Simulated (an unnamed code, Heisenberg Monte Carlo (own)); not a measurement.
**RbFeF3: the spin model worked by hand**

The couplings of RbFeF3 come from one DFT run. What ordering temperature do they give in mean field, and can the program's values be reproduced by hand?

Method: PBE with U = 4.5 eV on Fe d; plane-wave spin-polarised DFT, collinear, PAW, exchange couplings from one run's states; PAW set soft_1, in the unnamed code.

## 1. Set-up

Symmetry: Pm-3m, No. 221, cubic system. The conventional cell has a = 4.221 Å, b = 4.221 Å, c = 4.221 Å, α = 90.00°, β = 90.00°, γ = 90.00°. Rb has 12 F at 2.98 Å nearest. Nearest to Fe lie 6 F at 2.11 Å. Nearest to F lie 2 Fe at 2.11 Å and 4 Rb at 2.98 Å. Farther neighbours and most contacts between anions are not listed.

Coordinates:

```cif
data_structure
_symmetry_space_group_name_H-M 'Pm-3m'
_symmetry_Int_Tables_number 221
_cell_length_a 4.2207
_cell_length_b 4.2207
_cell_length_c 4.2207
_cell_angle_alpha 90.000
_cell_angle_beta 90.000
_cell_angle_gamma 90.000
_cell_volume 75.19
loop_
_atom_site_label
_atom_site_type_symbol
_atom_site_symmetry_multiplicity
_atom_site_Wyckoff_symbol
_atom_site_fract_x
_atom_site_fract_y
_atom_site_fract_z
_atom_site_occupancy
Rb1 Rb 1 a 0.00000 0.00000 0.00000 1
Fe1 Fe 1 b 0.50000 0.50000 0.50000 1
F1 F 3 c 0.00000 0.50000 0.50000 1
```

## 2. What the run gave

Input file input.yaml:

```yaml
crystal:
  lattice:
    - [8.44139, 0.0, 0.0]
    - [4.220695, 4.220695, 0.0]
    - [4.220695, 0.0, 4.220695]
  atoms:
    - { symbol: Rb, position: [0.0, 0.0, 0.0] }
    - { symbol: Rb, position: [0.5, 0.0, 0.0] }
    - { symbol: Fe, position: [0.75, 0.5, 0.5], spin: 3.5 }
    - { symbol: Fe, position: [0.25, 0.5, 0.5], spin: -3.5 }
    - { symbol: F, position: [0.5, 0.5, 0.5] }
    - { symbol: F, position: [0.0, 0.5, 0.5] }
    - { symbol: F, position: [0.0, 0.0, 0.5] }
    - { symbol: F, position: [0.5, 0.0, 0.5] }
    - { symbol: F, position: [0.0, 0.5, 0.0] }
    - { symbol: F, position: [0.5, 0.5, 0.0] }
magnetization:
  spin_polarized: true
kpoints:
  mp_grid: { grid: [3, 6, 6] }
  band_path:
    path:
      - [0.0, 0.0, 0.0]
      - [0.0, 0.5, 0.0]
      - [0.25, 0.625, 0.25]
      - [0.75, 0.75, 0.375]
      - [0.0, 0.0, 0.0]
      - [0.5, 0.5, 0.5]
      - [0.5, 0.75, 0.25]
    npoints: 11
hamiltonian:
  xc: pbe
  hubbard:
    sites: [{ species: Fe, l: d, u_eff: 4.5, starting_ns: occupation_matrices }]
    projectors: ortho-atomic
  pseudopotentials: { kind: paw, paw: { folder: soft_1 } }
scf:
  occupations: { method: fermi_dirac, width: 0.05 }
  lower_state_search: "off"
output:
  write_bands: true
  eigenstates:
    nscf_kmesh: { grid: [4, 8, 8] }
    top_band: c92
    exchange_couplings: { magnetic: [{ species: Fe }] }
checkpoint:
  read: ground.run
```

Started as:

```sh
$ dft run input.yaml --threads 4 --pin off --max-ram 8192MiB --backend cpu --events-out ev --progress --plain --runs-dir out
```

Numbers of over 12 decimals in the logs are rounded to 6 here.

What it wrote:

```text
[...]
k-point 0 ↑: bands = [... 42 lower, 3.5137, 3.9214, 4.2836, 5.5820, 9.4438, 9.8277, 9.9847, 10.6569, ... 10 higher]
  k-point 1 ↑: bands = [... 42 lower, 3.6433, 3.9380, 4.2801, 5.5700, 9.8064, 9.9191, 9.9903, 10.5844, ... 10 higher]
  k-point 2 ↑: bands = [... 42 lower, 3.7293, 3.8078, 4.2383, 5.5641, 9.8245, 10.0088, 10.2259, 11.2033, ... 10 higher]
  k-point 39 ↓: bands = [... 42 lower, 3.8715, 3.8978, 4.2286, 5.5667, 9.7969, 10.0105, 10.3713, 11.2156, ... 10 higher]
Occupation matrices written to <dir>
[key lines of the parts left out:]
SCF converged after 11 iterations
Magnetization: 0.0000 μB (46.0000 up, 46.0000 down)
Free energy (F): -20350.829648 eV
Fermi energy:    7.613762 eV
```

The job ended after 16 min (4 threads of Intel Xeon Platinum 8259CL at 2.50GHz (Skylake/Cascade Lake), shared host; peak memory 2.9 GiB).

This run about the antiferromagnetic state, at constrained moments, gave the couplings below. The convention is E = −Σ J_ij e_i·e_j over ordered pairs of unit vectors, so every pair counts twice and J > 0 favours parallel moments. The Fe atoms that carry the moments see the same couplings, so one of them stands for all; s is +1 for neighbours whose moment is parallel in this state and −1 for opposed ones.

```tsv
distance (Å)	neighbours z	s	J (meV)
4.22	4	-1	-2.76
4.22	2	-1	-2.68
```

Shells beyond 4.22 Å are left out: from this cut on the running sum stays, over the next shells, within 2.5 % of the sum out to 10.3 Å, so closeness to the program's value is partly built in; the exercise shows the formula.

## 3. The molecular field

Replace the neighbours of one spin by their thermal mean, ⟨e_j⟩ = s_j m ẑ. Since each pair enters the energy twice, the spin feels E = −h e_z with h = 2 J₀ m and J₀ = Σ z s J. A classical unit vector in this field has m = L(h/k_BT), and the Langevin function starts as L(x) ≈ x/3. A solution with m ≠ 0 first appears where 2 J₀/(3 k_BT) = 1.

| distance (Å) | z × s × J | term (meV) | running J₀ (meV) | 2 J₀/3k_B (K) |
| --- | --- | --- | --- | --- |
| 4.22 | 4 × (-1) × (-2.76) | 11.0 | 11.0 | 85.4 |
| 4.22 | 2 × (-1) × (-2.68) | 5.36 | 16.4 | 127 |

With k_B = 0.08617 meV/K: T = 2 × 16.4 / (3 × 0.08617) = 127 K. The program, summing all shells, gives 125 K.

## 4. Energies of other orders

The energy of a collinear order is −Σ z s J a spin, with the signs s of that order. Summed by program over every pair out to 10.3 Å, against the free energies of self-consistent runs at a smearing of 0.05 eV (meV a magnetic atom, above «antiferro q=(1/2,1/2,1/2) +−»; q in fractions of the reciprocal vectors of the smallest cell):

| typed order | from the couplings | self-consistent | largest moment (μB) |
| --- | --- | --- | --- |
| antiferro q=(0,1/2,1/2) +− | 10.5 | 9.81 | 3.49 |
| antiferro q=(0,0,1/2) +− | 21.3 | 20.6 | 3.50 |
| ferro + | 32.8 | 31.8 | 3.50 |

## 5. What came out

* J₀ from the table: 16.4 meV
* mean-field temperature by hand: 127 K
* mean-field temperature of the program: 125 K

What this shows: The table gives J₀ = 16.4 meV and a mean-field temperature of 127 K, 1.8 % from the program's value. Summed by distance, the neighbours at 4.22 Å support the order most, with 16.4 meV. The couplings miss the energies of the other orders by up to 8 %; leaving out the last 1 Å of pairs moves the sums by under 0.01 meV. Fluctuations lower the estimate: 81.7 K by Tyablikov, 87.0 K by Monte Carlo (own code), smoothed heat-capacity peak and 94.9 K by its susceptibility peak, against 125 K in mean field.

**Limits.** This exercise is set only for crystals whose listed pairs give the program's mean-field value within 4 %, so that agreement is no test of the method. Temperatures are for classical spins of fixed length. The cell is a computed entry of a database, at its computed volume; whether it is the phase that this substance takes at low temperature was not checked, so the results belong to this structure alone. The program's own search for lower states was off in the run that this rests on.

[Logs and program files are shortened in this print: banners, set-up blocks, solver, clock and traceback lines can be left out without a mark of their own.]

[Logs are printed without paths, hosts, clocks, repeated set-up lines and the standing remarks that a program may print on its own settings, such as how far it seeks lower states.]

[Hosts, paths, dates, database ids (printed as entryN), source tags and the programs' standing remarks are cut or masked in the printed files.]

[Where a cell is said to come from a database of computed structures, the database is the Materials Project.]
